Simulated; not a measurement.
## Charge state +1 of V_O (site 2) in TiAl2O5 (Cmcm)

How does the lattice of TiAl2O5 (Cmcm) respond to V_O (site 2) at charge +1, and which states lie at the filling edge? The model is a cell of 96 host atoms with 1 O taken out.

Program: an electronic-structure code. Level of theory: plane-wave PAW DFT, PBEsol; relaxation and single points of a defect supercell at fixed charge in a uniform background. Results are calculated unless marked as measured.

## 1. Set-up

The cell holds 95 atoms: 12 Ti, 24 Al and 59 O. Its edges and angles: a = 10.812 Å, b = 10.030 Å, c = 9.641 Å, α = 90.0°, β = 90.0°, γ = 111.1°. It derives from TiAl2O5 (space group Cmcm). Nearest the centre at fractional (0.396, 0.688, 0.433): Al22 at 1.86 Å, Al54 at 1.86 Å, Al53 at 2.00 Å, Ti49 at 2.13 Å, O25 at 2.50 Å, O57 at 2.50 Å, O62 at 2.55 Å, O29 at 2.56 Å. The cell carries charge +1.

The host's dielectric constants go in as inputs: (4.04, 4.01, 4.42) for the electrons alone, (10.47, 9.50, 23.16) with the ions, from a response run on this crystal (DFPT, PBEsol) at that run's own cell.

The cell's shortest repeat is 9.6 Å.

The run is spin-polarised, with the moment locked to 1 μB.

## 2. Geometry, PBEsol

Each atom starts 0.03 Å or so off its site in a random direction. Forces are taken at the zone centre alone. The cell holds 1 electron fewer than the neutral one, with a uniform background that keeps it neutral on the whole. The electron count is odd, so at least one spin is unpaired; this run locks the moment at 1 μB.

The input, qp1_M1.relax_smeared/input.yaml:

```yaml
crystal:
  lattice:
    - [-3.60384442, 0.0, 0.0]
    - [1.80192221, -4.68023233, 0.0]
    - [0.0, 0.0, 9.64149422]
  atoms:
    - { symbol: Ti, position: [0.31511455, 0.6302291, 0.25] }
    - { symbol: Ti, position: [0.68488545, 0.3697709, 0.75] }
    - { symbol: Al, position: [0.3592375, 0.71847499, 0.94385021] }
    - { symbol: Al, position: [0.6407625, 0.28152501, 0.05614979] }
    - { symbol: Al, position: [0.3592375, 0.71847499, 0.55614979] }
    - { symbol: Al, position: [0.6407625, 0.28152501, 0.44385021] }
    - { symbol: O, position: [0.18764941, 0.37529883, 0.06674334] }
    - { symbol: O, position: [0.81235059, 0.62470117, 0.93325666] }
    - { symbol: O, position: [0.81235059, 0.62470117, 0.56674334] }
    - { symbol: O, position: [0.18764941, 0.37529883, 0.43325666] }
    - { symbol: O, position: [0.4553213, 0.91064261, 0.11760341] }
    - { symbol: O, position: [0.5446787, 0.08935739, 0.88239659] }
    - { symbol: O, position: [0.7357844, 0.47156881, 0.25] }
    - { symbol: O, position: [0.2642156, 0.52843119, 0.75] }
    - { symbol: O, position: [0.4553213, 0.91064261, 0.38239659] }
    - { symbol: O, position: [0.5446787, 0.08935739, 0.61760341] }
  supercell: [3, 2, 1]
  defects: [{ vacancy: 57 }]
total_charge: 1
basis:
  ecutwfc: 420
  xc_grid: 2
hamiltonian:
  xc: pbesol
kpoints:
  mp_grid: { grid: [1, 1, 1] }
magnetization:
  spin_polarized: true
  initial_magnetization: 1
  spin_locking: { lock_magnetization: hard }
scf:
  occupations: { method: fermi_dirac, width: 0.01 }
  max_iter: 80
output:
  forces: true
  charged_corrections: { epsilon: [4.04, 4.01, 4.42], static_epsilon: [10.47, 9.5, 23.16] }
relax:
  f_tol: 0.01
  max_steps: 80
  random_displacement: { amplitude: 0.03, seed: 7 }
checkpoint:
  write: "../qp1_M1.relax_smeared.run"
  compress: false
  write_wavefunctions: true
  write_every: 100000
```

The run is started by

```
dft run input.yaml --threads 4 --pin off --max-ram 7536MiB --backend cpu --events-out ev --progress --plain --runs-dir out
```

Numbers of over 12 decimals in the logs are rounded to 6 here.

The log of the run:

```text
[... repeated set-up lines and file paths are left out, and long positions are rounded to six places ...]
Engine: dft, x86_64-unknown-linux-gnu
Pseudopotentials: kind: paw
Pseudopotential: Ti, paw, valence charge 12, recommended cutoff 420 eV (normal), Ti.paw
Pseudopotential: Al, paw, valence charge 3, recommended cutoff 420 eV (normal), Al.paw
Pseudopotential: O, paw, valence charge 6, recommended cutoff 420 eV (normal), O.paw
Functional definition: PBEsol
  exchange = pbesol_x
  correlation = pbesol_c
Crystal: 95 atoms, lattice volume = 975.729 Å³
Basis set: ecut = 420 eV, 19047 PW (Γ), exchange–correlation on 150×144×144 points (8 copies of the dense FFT grid, shifted against one another)
Bands: 380, of which v1, the nominal top of the filled ones, is band 285 counted from 1 (284 counted from 0)
Symmetry: 1 space group operations
k-points: 1
Non-local potential: Ti, projectors of the file, l = 0: 3, l = 1: 2, l = 2: 3, l = 3: 1
Non-local potential: Al, projectors of the file, l = 0: 2, l = 1: 2, l = 2: 1
Non-local potential: O, projectors of the file, l = 0: 2, l = 1: 2, l = 2: 1
PAW form: soft (Blöchl's): semilocal exchange-correlation on the pseudo side does not see the compensation charge
PAW frozen core: Ti, regenerated for the run's functional, and the local potential with it (the file was generated under x = pbe(κ = 0.804, μ = 0.219515), c = pbe(β = 0.066725))
PAW frozen core: Al, regenerated for the run's functional, and the local potential with it (the file was generated under x = pbe(κ = 0.804, μ = 0.219515), c = pbe(β = 0.066725))
PAW frozen core: O, regenerated for the run's functional, and the local potential with it (the file was generated under x = pbe(κ = 0.804, μ = 0.219515), c = pbe(β = 0.066725))
PAW one-centre angular grid: Ti, 590 points (default); XC on 64 Gauss nodes
PAW one-centre angular grid: Al, 110 points (default); XC on 64 Gauss nodes
PAW one-centre angular grid: O, 110 points (default); XC on 64 Gauss nodes
Initial density: superposition of atomic densities (chi_scale 0.1, normalization cell, long waves kept (reshape's long-wave potential 0.24 eV rms))
Starting moments: Σ|m| = 1 μB on 95 of 95 sites
Initial wavefunctions: pseudopotential atomic-orbital guess
Functional: x = pbesol(κ = 0.804, μ = 0.123457), c = pbesol(β = 0.046)
SCF iter   1: F=—  HF=-75544.100380 eV  |F-HF|=—  |Δ(HF+E_count)|=         —  Δρ=4.70e-2 (↑4.70e-2 ↓4.42e-2)  dr2=1.22e2  dr2_m=3.79e-1  M=1.000 μB ∫|m|=1.048 μB  β_m=0.30  ethr=3.10e-3  ⟨swp⟩=6.0  Hψ=3208  notcnv=0  defer=26
preconditioner: auto → Resta (q_TF=auto, 2.494 Å⁻¹)  ε∞=5.4  [insulator: Δε(μ)=0.171 eV  Ē_g=12.286 eV  σ=0.010 eV  W_gap=1.00  n_scr=250 (ndim 8)  ℏωp=25.9 eV  f_vac=0.000  D(μ)=0.04/eV (n_scr^D=0)  ε∞_Penn≈5.4]
spin=Collinear: Resta preconditioning applied to the charge; magnetization (m = ρ↑ − ρ↓) channel mixes plain (no charge-response kernel on spin).
SCF iter   2: F=—  HF=-75523.451016 eV  |F-HF|=—  |Δ(HF+E_count)|=    2.06e1  Δρ=2.77e-2 (↑2.74e-2 ↓2.77e-2)  dr2=3.96e1  dr2_m=6.93e-2  M=1.000 μB ∫|m|=1.030 μB  β_m=0.44  ethr=3.10e-3  ⟨swp⟩=2.0  Hψ=1441  notcnv=0  defer=171
SCF iter   3: F=—  HF=-75514.931380 eV  |F-HF|=—  |Δ(HF+E_count)|=    8.52e0  Δρ=1.93e-2 (↑1.93e-2 ↓1.90e-2)  dr2=1.79e1  dr2_m=1.26e-2  M=1.000 μB ∫|m|=1.031 μB  β_m=0.42  ethr=3.10e-3  ⟨swp⟩=3.0  Hψ=2060  notcnv=0  defer=183
SCF iter   4: F=—  HF=-75512.533038 eV  |F-HF|=—  |Δ(HF+E_count)|=    2.40e0  Δρ=8.33e-3 (↑8.33e-3 ↓8.32e-3)  dr2=1.91e0  dr2_m=2.91e-3  M=1.000 μB ∫|m|=1.043 μB  β_m=0.54  ethr=3.10e-3  ⟨swp⟩=3.0  Hψ=1735  notcnv=0  defer=181
SCF iter   5: F=—  HF=-75512.430310 eV  |F-HF|=—  |Δ(HF+E_count)|=   1.03e-1  Δρ=3.89e-3 (↑3.89e-3 ↓3.86e-3)  dr2=6.91e-1  dr2_m=2.93e-4  M=1.000 μB ∫|m|=1.037 μB  β_m=0.50  ethr=3.35e-4  ⟨swp⟩=5.5  Hψ=1148  notcnv=0  defer=181
SCF iter   6: F=—  HF=-75512.386105 eV  |F-HF|=—  |Δ(HF+E_count)|=   4.42e-2  Δρ=1.26e-3 (↑1.26e-3 ↓1.19e-3)  dr2=7.79e-2  dr2_m=2.30e-4  M=1.000 μB ∫|m|=1.044 μB  β_m=0.58  ethr=1.22e-4  ⟨swp⟩=3.5  Hψ=897  notcnv=0  defer=183
SCF iter   7: F=—  HF=-75512.420808 eV  |F-HF|=—  |Δ(HF+E_count)|=   3.47e-2  Δρ=6.00e-4 (↑6.00e-4 ↓5.96e-4)  dr2=1.97e-2  dr2_m=4.37e-5  M=1.000 μB ∫|m|=1.039 μB  β_m=0.76  ethr=1.37e-5  ⟨swp⟩=3.0  Hψ=1285  notcnv=0  defer=183
SCF iter   8: F=—  HF=-75512.441172 eV  |F-HF|=—  |Δ(HF+E_count)|=   2.04e-2  Δρ=4.23e-4 (↑4.20e-4 ↓4.23e-4)  dr2=7.95e-3  dr2_m=7.42e-6  M=1.000 μB ∫|m|=1.038 μB  β_m=0.71  ethr=3.47e-6  ⟨swp⟩=3.0  Hψ=1012  notcnv=0  defer=183
SCF iter   9: F=—  HF=-75512.442775 eV  |F-HF|=—  |Δ(HF+E_count)|=   1.60e-3  Δρ=1.99e-4 (↑1.99e-4 ↓1.85e-4)  dr2=1.77e-3  dr2_m=7.89e-6  M=1.000 μB ∫|m|=1.038 μB  β_m=0.70  ethr=1.40e-6  ⟨swp⟩=4.0  Hψ=1145  notcnv=0  defer=183
SCF iter  10: F=—  HF=-75512.444760 eV  |F-HF|=—  |Δ(HF+E_count)|=   1.99e-3  Δρ=1.01e-4 (↑1.01e-4 ↓8.92e-5)  dr2=3.95e-4  dr2_m=3.73e-6  M=1.000 μB ∫|m|=1.038 μB  β_m=0.65  ethr=3.12e-7  ⟨swp⟩=2.0  Hψ=1327  notcnv=0  defer=183
SCF iter  11: F=—  HF=-75512.444814 eV  |F-HF|=—  |Δ(HF+E_count)|=   5.31e-5  Δρ=3.53e-5 (↑3.38e-5 ↓3.53e-5)  dr2=4.40e-5  dr2_m=9.31e-7  M=1.000 μB ∫|m|=1.038 μB  β_m=0.67  ethr=6.95e-8  ⟨swp⟩=2.0  Hψ=1146  notcnv=0  defer=183
SCF iter  12: F=—  HF=-75512.444828 eV  |F-HF|=—  |Δ(HF+E_count)|=   1.41e-5  Δρ=2.13e-5 (↑2.13e-5 ↓1.74e-5)  dr2=1.41e-5  dr2_m=2.20e-7  M=1.000 μB ∫|m|=1.038 μB  β_m=0.69  ethr=7.73e-9  ⟨swp⟩=2.0  Hψ=1122  notcnv=0  defer=183
SCF iter  13: F=-75512.444836 eV  HF=-75512.444835 eV  |F-HF|=9.74e-7  |Δ(HF+E_count)|=   7.05e-6  Δρ=6.45e-6 (↑5.83e-6 ↓6.45e-6)  dr2=1.86e-6  dr2_m=1.24e-8  M=1.000 μB ∫|m|=1.038 μB  ethr=4.39e-10  ⟨swp⟩=2.0  Hψ=2242  notcnv=0
SCF 1 converged in 13 iterations: F = -75512.444836 eV  dr2 = 1.86e-6
  greatest PAW one-centre occupation: 0.999 electrons in one spin orbital (limit 2), on the Ti atom at site 32 (counted from 0), in its partial waves of l = 0
relax step   1: F+E_penalty+E_count = -75512.44483560 eV  Δ(F+E_penalty+E_count) = +0.000e0 eV  max|allowed force component| = 2.468e0 eV/Å  Δτ_max = 0.0000 Å  (13 SCF iters, dr2 threshold 2.50e-6 eV, accepted)
[... the SCF cycles and remarks between the steps are left out from here to the last step ...]
relax step   2: F+E_penalty+E_count = -75513.68386933 eV  Δ(F+E_penalty+E_count) = -1.239e0 eV  max|allowed force component| = 1.072e0 eV/Å  Δτ_max = 0.0932 Å  (6 SCF iters, dr2 threshold 1.00e-4 eV, accepted)
relax step   3: F+E_penalty+E_count = -75514.18852013 eV  Δ(F+E_penalty+E_count) = -5.047e-1 eV  max|allowed force component| = 3.691e-1 eV/Å  Δτ_max = 0.1116 Å  (8 SCF iters, dr2 threshold 7.18e-5 eV, accepted)
relax step   4: F+E_penalty+E_count = -75514.20729321 eV  Δ(F+E_penalty+E_count) = -1.877e-2 eV  max|allowed force component| = 6.066e-2 eV/Å  Δτ_max = 0.0228 Å  (6 SCF iters, dr2 threshold 1.62e-5 eV, accepted)
relax step   5: F+E_penalty+E_count = -75514.20884682 eV  Δ(F+E_penalty+E_count) = -1.554e-3 eV  max|allowed force component| = 1.677e-2 eV/Å  Δτ_max = 0.0076 Å  (8 SCF iters, dr2 threshold 2.30e-7 eV, accepted)
SCF iter   1: F=—  HF=-75514.207316 eV  |F-HF|=—  |Δ(HF+E_count)|=         —  Δρ=6.67e-5 (↑6.67e-5 ↓6.26e-5)  dr2=8.92e-5  dr2_m=3.02e-6  M=1.000 μB ∫|m|=1.059 μB  β_m=0.30  ethr=2.08e-7  ⟨swp⟩=4.0  Hψ=1768  notcnv=0  defer=173
SCF iter   2: F=—  HF=-75514.208942 eV  |F-HF|=—  |Δ(HF+E_count)|=   1.63e-3  Δρ=4.58e-5 (↑4.58e-5 ↓4.28e-5)  dr2=3.95e-5  dr2_m=1.63e-6  M=1.000 μB ∫|m|=1.059 μB  β_m=0.57  ethr=1.57e-8  ⟨swp⟩=1.5  Hψ=875  notcnv=0  defer=173
SCF iter   3: F=—  HF=-75514.208937 eV  |F-HF|=—  |Δ(HF+E_count)|=   5.26e-6  Δρ=1.57e-5 (↑1.57e-5 ↓1.47e-5)  dr2=8.51e-6  dr2_m=1.33e-7  M=1.000 μB ∫|m|=1.060 μB  β_m=0.54  ethr=6.94e-9  ⟨swp⟩=2.0  Hψ=1130  notcnv=0  defer=173
SCF iter   4: F=—  HF=-75514.208935 eV  |F-HF|=—  |Δ(HF+E_count)|=   1.14e-6  Δρ=4.61e-6 (↑4.61e-6 ↓4.49e-6)  dr2=8.57e-7  dr2_m=5.70e-9  M=1.000 μB ∫|m|=1.060 μB  β_m=0.59  ethr=1.50e-9  ⟨swp⟩=2.0  Hψ=993  notcnv=0  defer=173
SCF iter   5: F=—  HF=-75514.208935 eV  |F-HF|=—  |Δ(HF+E_count)|=   4.30e-8  Δρ=2.14e-6 (↑2.11e-6 ↓2.14e-6)  dr2=1.79e-7  dr2_m=1.22e-9  M=1.000 μB ∫|m|=1.060 μB  β_m=0.63  ethr=1.51e-10  ⟨swp⟩=2.0  Hψ=1104  notcnv=0  defer=173
iter 6 did not close the SCF: its close was put off for a magnetic moment that had not settled (scf_convergence_deferred on its scf_iter line)
SCF iter   6: F=-75514.208935 eV  HF=-75514.208935 eV  |F-HF|=7.42e-10  |Δ(HF+E_count)|=   1.85e-8  Δρ=9.29e-7 (↑9.29e-7 ↓8.25e-7)  dr2=2.70e-8  dr2_m=1.22e-9  M=1.000 μB ∫|m|=1.060 μB  β_m=0.67  ethr=1.76e-11  ⟨swp⟩=3.5  Hψ=1817  notcnv=0
SCF iter   7: F=-75514.208935 eV  HF=-75514.208935 eV  |F-HF|=4.37e-9  |Δ(HF+E_count)|=   1.10e-8  Δρ=5.15e-7 (↑4.88e-7 ↓5.15e-7)  dr2=1.03e-8  dr2_m=1.81e-10  M=1.000 μB ∫|m|=1.060 μB  ethr=4.74e-12  ⟨swp⟩=1.0  Hψ=1902  notcnv=0
SCF 6 converged in 7 iterations: F = -75514.208935 eV  dr2 = 1.03e-8
relax step   6: F+E_penalty+E_count = -75514.20893543 eV  Δ(F+E_penalty+E_count) = -8.861e-5 eV  max|allowed force component| = 5.075e-3 eV/Å  Δτ_max = 0.0020 Å  (7 SCF iters, accepted)
NSCF: frozen V_eff on 1 k-points
the band table was solved once a step of the walk had ended and its energy, with any forces and stress, was formed, with the checks that follow a solve (3238 applications of the Hamiltonian). They found nothing against the state; [...]
SCF converged after 7 iterations
Stability checked in part: among states of this total moment the steps that led to this state did not find it unstable. No probe was made; neither looks for a lower state of another moment (fixed_total_moment; see scf.lower_state_search)
Magnetization: 1.0000 μB (285.0000 up, 284.0000 down)
Absolute magnetization: 1.0621 μB (∫|ρ↑−ρ↓|, with the PAW one-centre terms)
Spin contamination: 0.0022 ħ² per cell (⟨S²⟩ above its minimum at these occupations)
Per-site moments (μB) at R_I (Å): [(0.011941, 0.756935), (0.00214942, 0.755006), (-1.5710327136978288e-6, 0.759689), [... 92 left out ...]
Free energy (F): -75514.208935 eV
Harris-Foulkes:  -75514.208935 eV  (|F-HF|=4.37e-9)
Internal energy: -75514.208935 eV  (E = F + TS)
E sigma→0 (E₀):  -75514.208935 eV
Fermi energy:    9.530211 (↑ 9.530781, ↓ 8.265245) eV
--- Per-component energies (eV) ---
  E_band       = -2829.923531
  E_kinetic    = 14341.760668
  E_local      = -36983.934963  (includes V_loc(G=0)·N_el)
  E_nonlocal   = 3115.728897
  E_hartree    = 14335.615692
  E_xc         = -6465.465182
  E_vxc        = -7756.501735  (∫ρ·V_xc dr)
  E_paw        = -32164.278546  (= ΣΔE_a)
  E_vpaw       = -4218.355684  (= ΣTr[D̂ρ^β])
  E_aug_tail   = 0.147925  (compensation charges beyond the density's cutoff)
  E_ewald      = -31697.997361
  E_core_change = 4.213935  (= ΣΔE_core)
  E_smearing   = -0.000000  (= −TS)
  E_closure    = 0.000000  (closes the sum)
  E_deformation_potential = 16.933712  (in the stress; not in F)
  Σ components = -75514.208935   (vs F -75514.208935, Δ=0.00e0)
--- Forces (eV/Å), atoms counted from 1 ---
  atom   1  Ti     0.00124053     0.00209864    -0.00124019
  atom   2  Ti    -0.00059074    -0.00013558    -0.00040953
  [... 19 atoms left out ...]
  atom  22  Al    -0.00202007    -0.00101765     0.00057265
  [... 2 atoms left out ...]
  atom  25  O     -0.00095187    -0.00065079     0.00049817
  [... 3 atoms left out ...]
  atom  29  O      0.00116776     0.00100401     0.00003726
  [... 2 atoms left out ...]
  atom  32  O     -0.00000594     0.00076969    -0.00133040
  [... 16 atoms left out ...]
  atom  49  Ti     0.00434729     0.00060503    -0.00277959
  [... 3 atoms left out ...]
  atom  53  Al    -0.00057991    -0.00140917    -0.00185489
  atom  54  Al    -0.00406485     0.00055971    -0.00035556
  [... 2 atoms left out ...]
  atom  57  O      0.00169577     0.00066209     0.00078907
  [... 2 atoms left out ...]
  atom  60  O      0.00496040     0.00202210     0.00179463
  [... 1 atom left out ...]
  atom  62  O     -0.00243818    -0.00417200     0.00388367
  [... 33 atoms left out ...]
  max |Σ_I F_I| component: 3.17e-5 eV/Å
--- Charged-cell corrections in eV (Makov–Payne, q = +1.000 e, ε = [10.470, 9.500, 23.160]) ---
  F (periodic)     = -75514.208935  (uncorrected; the corrections below are reported, never added to it)
  E_corr1          = +0.145203  (monopole, q²α_M/2ε̄L, of the cell on which ε is isotropic)
  F Makov-Payne    = -75514.063733  (F + E_corr1; no measured alignment; for a localised charge, not one spread in a band: unchecked)
  no potential alignment in this run, which stands beside a crystal: run the host's input off dft write-host-input, and read the two finished runs by dft place-levels (neither reads a slab, a wire or a sheet, whose cell leaves a vacuum)
--- Band table (eV) ---
  k-point 0 ↑: bands = ["-49.2609", "-49.2462", "-49.2437", "-49.2400", [... 372 left out ...] "17.3381", "17.3702", "17.5037", "17.5284"]
  k-point 0 ↓: bands = ["-49.2319", "-49.2275", "-49.2182", "-49.2145", [... 372 left out ...] "17.3694", "17.4034", "17.5436", "17.6185"]
--- Relaxed structure (6 steps of the walk, 6 accepted, 0 SCFs on fresh bases) ---
  F+E_penalty+E_count = -75514.20893543 eV   max|allowed force component| = 5.075e-3 eV/Å
  atoms:
    - { symbol: Ti, position: [0.104520, 0.312853, 0.248947] }
    - { symbol: Ti, position: [0.228134, 0.183655, 0.750089] }
    [... 19 atoms left out ...]
    - { symbol: Al, position: [0.202098, 0.636403, 0.442588] }
    [... 2 atoms left out ...]
    - { symbol: O, position: [0.275736, 0.803735, 0.557959] }
    [... 3 atoms left out ...]
    - { symbol: O, position: [0.247948, 0.731300, 0.260467] }
    [... 2 atoms left out ...]
    - { symbol: O, position: [0.184975, 0.543350, 0.615418] }
    [... 16 atoms left out ...]
    - { symbol: Ti, position: [0.439417, 0.818771, 0.245511] }
    [... 3 atoms left out ...]
    - { symbol: Al, position: [0.456859, 0.871657, 0.568292] }
    - { symbol: Al, position: [0.555244, 0.638034, 0.442264] }
    [... 2 atoms left out ...]
    - { symbol: O, position: [0.593816, 0.805439, 0.558206] }
    [... 2 atoms left out ...]
    - { symbol: O, position: [0.573530, 0.732674, 0.259598] }
    [... 1 atom left out ...]
    - { symbol: O, position: [0.482484, 0.949059, 0.387372] }
    [... 33 atoms left out ...]
```

Run time: 71 s. Hardware: 4 threads of Intel Xeon Platinum 8488C (Sapphire Rapids), shared host; peak memory 2.4 GiB.

Step by step:

| step | energy less that of the first step (eV) | largest force component (eV/Å) |
| --- | --- | --- |
| 1 | 0.0000 | 2.4677 |
| 2 | -1.2390 | 1.0715 |
| 3 | -1.7437 | 0.3691 |
| 4 | -1.7625 | 0.0607 |
| 5 | -1.7640 | 0.0168 |
| 6 | -1.7641 | 0.0051 |

The atoms that moved most (Å, from the sites as typed, ahead of the random displacement, the mean shift of all atoms taken out):

| atom | dx | dy | dz | length |
| --- | --- | --- | --- | --- |
| Al53 | 0.002 | -0.115 | 0.117 | 0.164 |
| O25 | -0.087 | 0.082 | -0.085 | 0.146 |
| O57 | 0.084 | 0.066 | -0.082 | 0.135 |
| O29 | -0.048 | 0.044 | 0.101 | 0.120 |
| Al22 | 0.106 | 0.042 | -0.012 | 0.115 |
| Al54 | -0.102 | 0.027 | -0.015 | 0.107 |
| O60 | 0.041 | 0.031 | 0.093 | 0.106 |
| Ti34 | 0.000 | -0.073 | 0.025 | 0.077 |

The largest force component ends at 0.0051 eV/Å, within the tolerance of 0.01 eV/Å. The energy fell by 1.76 eV, counted from the randomly displaced start.

The atoms nearest to the centre after the run:

| atom | distance (Å) |
| --- | --- |
| Al54 | 1.960 |
| Al22 | 1.972 |
| Al53 | 2.159 |
| Ti49 | 2.187 |
| O25 | 2.361 |
| O57 | 2.368 |
| O29 | 2.455 |
| O60 | 2.464 |
| O62 | 2.487 |

(Continued in part 2 of 2.)

[Logs are printed without paths, hosts, clocks, repeated set-up lines and the standing remarks that a program may print on its own settings, such as how far it seeks lower states.]

[Hosts, paths, dates, database ids (printed as entryN), source tags and the programs' standing remarks are cut or masked in the printed files.]

[A defect's name tells the site on which it was built; relaxed atoms can leave that site.]

[For some hosts the program warned that the k-mesh of the response run may be too coarse for force constants and the static dielectric constant; such warnings are not shown here.]
